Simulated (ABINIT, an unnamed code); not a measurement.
## KBr (Fm-3m): response to strain, field and displacements

Wanted: the second derivatives of the energy of KBr (Fm-3m) by strain, field and displacement.

Calculated with ABINIT 10.8.3; DFT LDA, scalar-relativistic, plane waves, PseudoDojo norm-conserving pseudopotentials.

Report form: the programs' logs are mostly left out.

## (1) Set-up

Symmetry: Fm-3m, No. 225, cubic system. Conventional cell: a = 6.600 Å, b = 6.600 Å, c = 6.600 Å, α = 90.00°, β = 90.00°, γ = 90.00°. Nearest to K lie 6 Br at 3.30 Å. Nearest to Br lie 6 K at 3.30 Å. Farther neighbours and most contacts between anions are not listed.

## (2) A probe with smearing

A first run with smearing and empty bands tells whether the crystal has a gap, which decides between fixed occupations and smearing later on.

Contents of probe.abi:

```
# ground state
tolvrs 1.0d-08
prtden 1
prtwf 1

# basis, mesh and filling
ecut 32.0
ecutsm 0.5
ngkpt 6 6 6
nshiftk 1
shiftk 0.0 0.0 0.0
istwfk *1
occopt 7
tsmear 0.005
nband 14
nstep 100
diemac 9.0
prtebands 0
prtgsr 0

# cell and atoms
acell 8.819171838 8.819171838 8.819171838
rprim 
    -0.7071067812 0.0 0.7071067812
    0.0 0.7071067812 0.7071067812
    -0.7071067812 0.7071067812 0.0
ntypat 2
znucl 19 35
natom 2
typat 1 2
xred 
    0.0 0.0 0.0
    0.5 0.5 0.5
pp_dirpath "./pseudo"
pseudos "K.upf, Br.upf"
```

Command:

```sh
$ OMP_NUM_THREADS=1 mpirun -n 2 abinit probe.abi > probe.log
```

Numbers from this step:

- volume per atom: 35.94 Å³
- pressure: -1.652 GPa
- gap on the k-mesh: 4.032 eV

A gap of 4.0 eV opens on this mesh, so the crystal is taken as an insulator.

## (3) Relaxation

The harmonic expansion starts where the forces on the atoms vanish, and stress shifts the frequencies, so cell and atoms are relaxed with tight thresholds.

Contents of relax.abi:

```
# relaxation
ionmov 2
optcell 2
dilatmx 1.08
ntime 40
tolmxf 1.0d-05
tolvrs 1.0d-14
prtwf 0
prtden 0
chksymtnons 0

# basis, mesh and filling
ecut 32.0
ecutsm 0.5
ngkpt 6 6 6
nshiftk 1
shiftk 0.0 0.0 0.0
istwfk *1
occopt 1
nband 8
nstep 100
diemac 9.0
prtebands 0
prtgsr 0

# cell and atoms
acell 8.819171838 8.819171838 8.819171838
rprim 
    -0.7071067812 0.0 0.7071067812
    0.0 0.7071067812 0.7071067812
    -0.7071067812 0.7071067812 0.0
ntypat 2
znucl 19 35
natom 2
typat 1 2
xred 
    0.0 0.0 0.0
    0.5 0.5 0.5
pp_dirpath "./pseudo"
pseudos "K.upf, Br.upf"
```

Command:

```sh
$ OMP_NUM_THREADS=1 mpirun -n 2 abinit relax.abi > relax.log
```

The steps of the relaxation:

```tsv
step	energy less that of the first step (eV)	largest force (eV/Å)	volume (Å³)
1	0.0000	0.0000	71.87
2	-0.0037	0.0000	71.51
3	-0.0388	0.0000	62.96
4	-0.0416	0.0000	64.93
5	-0.0417	0.0000	64.63
6	-0.0417	0.0000	64.62
```

```tsv
conventional cell, symmetrised	before	after	change
a (Å)	6.600	6.370	-3.5 %
b (Å)	6.600	6.370	-3.5 %
c (Å)	6.600	6.370	-3.5 %
volume (Å³/atom)	35.94	32.31	-10.1 %
```

Final coordinates:

```cif
data_structure
_symmetry_space_group_name_H-M 'P 1'
_symmetry_Int_Tables_number 1
_cell_length_a 4.5043
_cell_length_b 4.5043
_cell_length_c 4.5043
_cell_angle_alpha 60.000
_cell_angle_beta 60.000
_cell_angle_gamma 60.000
_cell_volume 64.62
loop_
_atom_site_label
_atom_site_type_symbol
_atom_site_fract_x
_atom_site_fract_y
_atom_site_fract_z
_atom_site_occupancy
K1 K 0.00000 0.00000 0.00000 1
Br2 Br 0.50000 0.50000 0.50000 1
```

Read from the output:

```
volume per atom : 32.31 Å³
pressure        : 7.63e-5 GPa
```

The volume changes by -10.1 % in this run and stands -10.1 % from the first cell.

## (4) Ground state

The response is built on these wavefunctions, so the potential is converged far more tightly than an energy would need. ecutsm smooths the kinetic energy at the cutoff, which the strain response needs since the basis changes with the cell.

gs.abi, as its differences from probe.abi of step 2:

```diff
@@ -1,3 +1,3 @@
 # ground state
-tolvrs 1.0d-08
+tolvrs 1.0d-16
 prtden 1
@@ -12,5 +12,4 @@
 istwfk *1
-occopt 7
-tsmear 0.005
-nband 14
+occopt 1
+nband 8
 nstep 100
@@ -21,3 +20,3 @@
 # cell and atoms
-acell 8.819171838 8.819171838 8.819171838
+acell 8.511799879 8.511799879 8.511799879
 rprim
```

Command:

```sh
$ OMP_NUM_THREADS=1 mpirun -n 2 abinit gs.abi > gs.log
```

This step gave:

```
pressure : 7.74e-5 GPa
```

The cell stands at 7.7e-5 GPa, close enough for phonons.

## (5) Empty bands

Empty bands on the ground state's density check that the gap assumed so far is there in this cell.

Contents of gap.abi:

```
# empty bands on the ground state's density
iscf -2
getden_filepath "gso_DEN"
tolwfr 1.0d-12
nbdbuf 2
prtwf 0

# basis, mesh and filling
ecut 32.0
ecutsm 0.5
ngkpt 6 6 6
nshiftk 1
shiftk 0.0 0.0 0.0
istwfk *1
occopt 1
nband 12
nstep 100
diemac 9.0
prtebands 0
prtgsr 0

# cell and atoms
acell 8.511799879 8.511799879 8.511799879
rprim 
    -0.7071067812 0.0 0.7071067812
    0.0 0.7071067812 0.7071067812
    -0.7071067812 0.7071067812 0.0
ntypat 2
znucl 19 35
natom 2
typat 1 2
xred 
    0.0 0.0 0.0
    0.5 0.5 0.5
pp_dirpath "./pseudo"
pseudos "K.upf, Br.upf"
```

Command:

```sh
$ OMP_NUM_THREADS=1 mpirun -n 2 abinit gap.abi > gap.log
```

Read from the output:

- gap on the k-mesh: 4.325 eV

In this cell the gap on the mesh is 4.3 eV, direct, so fixed occupations hold.

## (6) Zone-centre response

The derivative of the wavefunctions by k comes first, since the response to a field is built on it; then the field and the displacements that symmetry doesn't supply are solved at q = 0. Strain perturbations add the elastic tensor; with an inversion centre the piezoelectric one vanishes.

It reads the wavefunctions written in step 4.

Contents of dfpt_gamma.abi:

```
ndtset 2

# common to the responses
getwfk_filepath "gso_WFK"
kptopt 2
nqpt 1
qpt 0.0 0.0 0.0
asr 0
chneut 0

# d/dk
rfelfd1 2
rfdir1 1 1 1
iscf1 -3
tolwfr1 1.0d-20

# displacements, field, strain
rfphon2 1
rfatpol2 1 2
rfdir2 1 1 1
rfelfd2 3
getddk2 1
rfstrs2 3
tolvrs2 1.0d-10
prtwf2 0

# basis, mesh and filling
ecut 32.0
ecutsm 0.5
ngkpt 6 6 6
nshiftk 1
shiftk 0.0 0.0 0.0
istwfk *1
occopt 1
nband 8
nstep 100
diemac 9.0
prtebands 0
prtgsr 0

# cell and atoms
acell 8.511799879 8.511799879 8.511799879
rprim 
    -0.7071067812 0.0 0.7071067812
    0.0 0.7071067812 0.7071067812
    -0.7071067812 0.7071067812 0.0
ntypat 2
znucl 19 35
natom 2
typat 1 2
xred 
    0.0 0.0 0.0
    0.5 0.5 0.5
pp_dirpath "./pseudo"
pseudos "K.upf, Br.upf"
```

Command:

```sh
$ OMP_NUM_THREADS=1 mpirun -n 2 abinit dfpt_gamma.abi > dfpt_gamma.log
```

Numbers from this step:

```yaml
miss_of_the_charge_sum_rule: 0.002514 e
largest_acoustic_frequency_at_the_zone_centre_before_the_sum_rule: 0.36 cm⁻¹
highest_optical_zone_centre_mode_no_lo_to_term: 130.1 cm⁻¹
lowest_optical_zone_centre_mode: 130.1 cm⁻¹
mean_high_frequency_dielectric_constant: 2.766
largest_born_charge_in_size_third_of_the_trace: 1.104 e
```

Born charge (rows field, columns displacement), before the sum rule (e), principal values of the symmetric part by kind of site:

```tsv
atom	atoms with these values	low	middle	high	mean
K1	1	1.10	1.10	1.10	1.10
Br2	1	-1.10	-1.10	-1.10	-1.10
```

In full for Br2:

```
-1.10  0.00  0.00
 0.00 -1.10  0.00
 0.00  0.00 -1.10
```

High-frequency dielectric tensor:

```
2.77 0.00 0.00
0.00 2.77 0.00
0.00 0.00 2.77
```

The acoustic modes at Γ come out as far as 0.4 cm⁻¹ from zero, where they should vanish, a small numerical error; the Born charges miss their sum rule by 0.0025 e, which is good.

## (7) Modes with the sum rule

anaddb reads the merged derivatives, imposes the acoustic sum rule and charge neutrality, and adds the LO-TO term along chosen directions. Relaxed-ion constants follow from the clamped ones, the internal strain and the force constants.

Contents of anaddb.abi:

```
ddb_filepath "gamma_DDB"
output_file "anaddb.abo"
outdata_prefix "anaddb"
asr 1
chneut 1
enunit 2
eivec 1
nph1l 1
qph1l 0.0 0.0 0.0 1.0
dieflag 3
nph2l 3
qph2l 
    1.0 0.0 0.0 0.0
    0.0 0.0 1.0 0.0
    1.0 1.0 1.0 0.0
elaflag 3
instrflag 1
```

Contents of mrgddb.in:

```
gamma_DDB
merged
2
dfpt_gammao_DS2_DDB
gso_DDB
```

Command:

```sh
$ mrgddb < mrgddb.in > mrgddb.log
$ OMP_NUM_THREADS=1 anaddb anaddb.abi > anaddb.log
```

Read from the output:

```yaml
mean_static_dielectric_constant: 4.853
highest_mode_moved_by_the_lo_to_term: 172.2 cm⁻¹
```

No LO-TO term; unit eigenvectors of the mass-weighted matrix, from anaddb's displacements. The modes at Γ (shares of kinetic energy by element, %):

```tsv
mode	frequency (cm⁻¹)	symmetry	K %	Br %
1	0.0	acoustic	33	67
2	0.0	acoustic	33	67
3	0.0	acoustic	33	67
4	130.0	T1u	67	33
5	130.0	T1u	67	33
6	130.0	T1u	67	33
```

Displacements in mode 4 (130.0 cm⁻¹), the largest set to 1:
```
K1   0.00  0.00  1.00
Br2  0.00  0.00 -0.49
```

Trace of the oscillator strength, degenerate modes summed. Infrared lines, with heights relative to the strongest:

```tsv
position (cm⁻¹)	lines merged	IR intensity, relative
130	3	100
```

Static dielectric tensor (ions relaxed, fixed cell):

```
4.85 0.00 0.00
0.00 4.85 0.00
0.00 0.00 4.85
```

C, clamped ions (GPa):

```
50.49  5.42  5.42  0.00  0.00  0.00
 5.42 50.49  5.42  0.00  0.00  0.00
 5.42  5.42 50.49  0.00  0.00  0.00
 0.00  0.00  0.00  5.21  0.00  0.00
 0.00  0.00  0.00  0.00  5.21  0.00
 0.00  0.00  0.00  0.00  0.00  5.21
```

C, relaxed ions (GPa):

```
50.49  5.42  5.42  0.00  0.00  0.00
 5.42 50.49  5.42  0.00  0.00  0.00
 5.42  5.42 50.49  0.00  0.00  0.00
 0.00  0.00  0.00  5.21  0.00  0.00
 0.00  0.00  0.00  0.00  5.21  0.00
 0.00  0.00  0.00  0.00  0.00  5.21
```

The rule moves no optical mode by more than 0.1 cm⁻¹.

## (8) Sum rules set otherwise (asr 0)

Without the rule the raw error of the acoustic modes shows.

anaddb.abi, as its differences from that of step 7:

```diff
@@ -3,4 +3,4 @@
 outdata_prefix "anaddb"
-asr 1
-chneut 1
+asr 0
+chneut 0
 enunit 2
```

mrgddb.in is that of step 7.

Read from the output:

- mean static dielectric constant: 4.851

Zone-centre frequencies as printed; negative means imaginary. Modes:

```tsv
mode	frequency (cm⁻¹)
1	0.36
2	0.36
3	0.36
4	130.1
5	130.1
6	130.1
```

## (9) Finite strains in the unnamed code

Finite strains of the cell give the same constants by another road.

This step: DFT LDA, scalar-relativistic, plane waves, PseudoDojo norm-conserving pseudopotentials (unnamed code).

Contents of input.yaml:

```yaml
crystal:
  lattice:
    - [-3.1849860868, 0.0, 3.1849860868]
    - [0.0, 3.1849860868, 3.1849860868]
    - [-3.1849860868, 3.1849860868, 0.0]
  atoms:
    - { symbol: K, position: [0.0, 0.0, 0.0] }
    - { symbol: Br, position: [0.5, 0.5, 0.5] }
kpoints:
  mp_grid: { grid: [6, 6, 6] }
hamiltonian:
  xc: lda
  pseudopotentials: { kind: nc, accuracy: standard }
scf:
  occupations: { method: fixed }
output:
  forces: true
  stress: true
  eigenvalues: true
basis:
  ecutwfc: 870.764
elastic:
  mode: relaxed_ion
```

Command:

```sh
$ dft run input.yaml --threads 2 --pin off --max-ram 4096MiB --backend cpu --events-out ev --progress --plain --runs-dir out
```

Elapsed: 28 s, on 2 threads; peak memory 0.37 GiB; 54 s of CPU time.

This step gave:

* pressure: 0.001500 GPa

The Voigt bulk modulus by finite strains is 20.29 GPa.

## (10) The two compared

The two runs side by side. Further quantities:

```tsv
quantity	ABINIT	unnamed code
C11 (GPa)	50.49	50.35
C12 (GPa)	5.42	5.26
C13 (GPa)	5.42	5.26
C22 (GPa)	50.49	50.35
C23 (GPa)	5.42	5.26
C33 (GPa)	50.49	50.35
C44 (GPa)	5.21	5.06
C55 (GPa)	5.21	5.06
C66 (GPa)	5.21	5.06
```

## (11) Summary of results

| Quantity | Value |
| --- | --- |
| space group after relaxation | Fm-3m |
| volume per atom | 32.3 Å³ |
| highest optical zone-centre mode (no LO-TO term) | 130.1 cm⁻¹ |
| highest mode moved by the LO-TO term | 172.2 cm⁻¹ |
| mean high-frequency dielectric constant | 2.77 |
| largest Born charge in size (third of the trace) | 1.10 e |
| mean static dielectric constant | 4.85 |
| C11, C33, C44, C12 (relaxed ions) | 50.49, 50.49, 5.21, 5.42 GPa |
| imaginary optical modes at the zone centre (no q mesh in this session) | none |

What this shows: KBr (Fm-3m) has a bulk modulus of 20.44 GPa (Voigt mean, relaxed ions). With an inversion centre the piezoelectric tensor vanishes by symmetry. At the LDA level the optical modes of KBr (Fm-3m) at the zone centre (no LO-TO term) lie at 130 cm⁻¹. Along the directions run, the highest mode that the macroscopic field moves lies at 172 cm⁻¹. Lattice motion raises the mean dielectric constant from 2.766 to 4.853. Clamped and relaxed constants agree within 0.5 GPa. Strain response and finite strains agree within 0.3 % of the largest constant. The Born charge of Br is -1.104 e against a formal charge of -1, somewhat above it. The Lyddane-Sachs-Teller relation holds: (ωLO/ωTO)² is 1.75 and ε₀/ε∞ is 1.75. These are harmonic frequencies at zero temperature: anharmonic shifts and linewidths and thermal expansion are left out. The unnamed code warns that the cutoff lies 11 % under the one recommended for these files. The relaxed cell is 10 % smaller in volume than the measured one, and all results belong to that cell.

[Host names and launcher messages were left out of these logs when they were recorded.]

[Logs are printed without paths, hosts, clocks, repeated set-up lines and the standing remarks that a program may print on its own settings, such as how far it seeks lower states.]

[Hosts, paths, dates, database ids (printed as entryN), source tags and the programs' standing remarks are cut or masked in the printed files.]
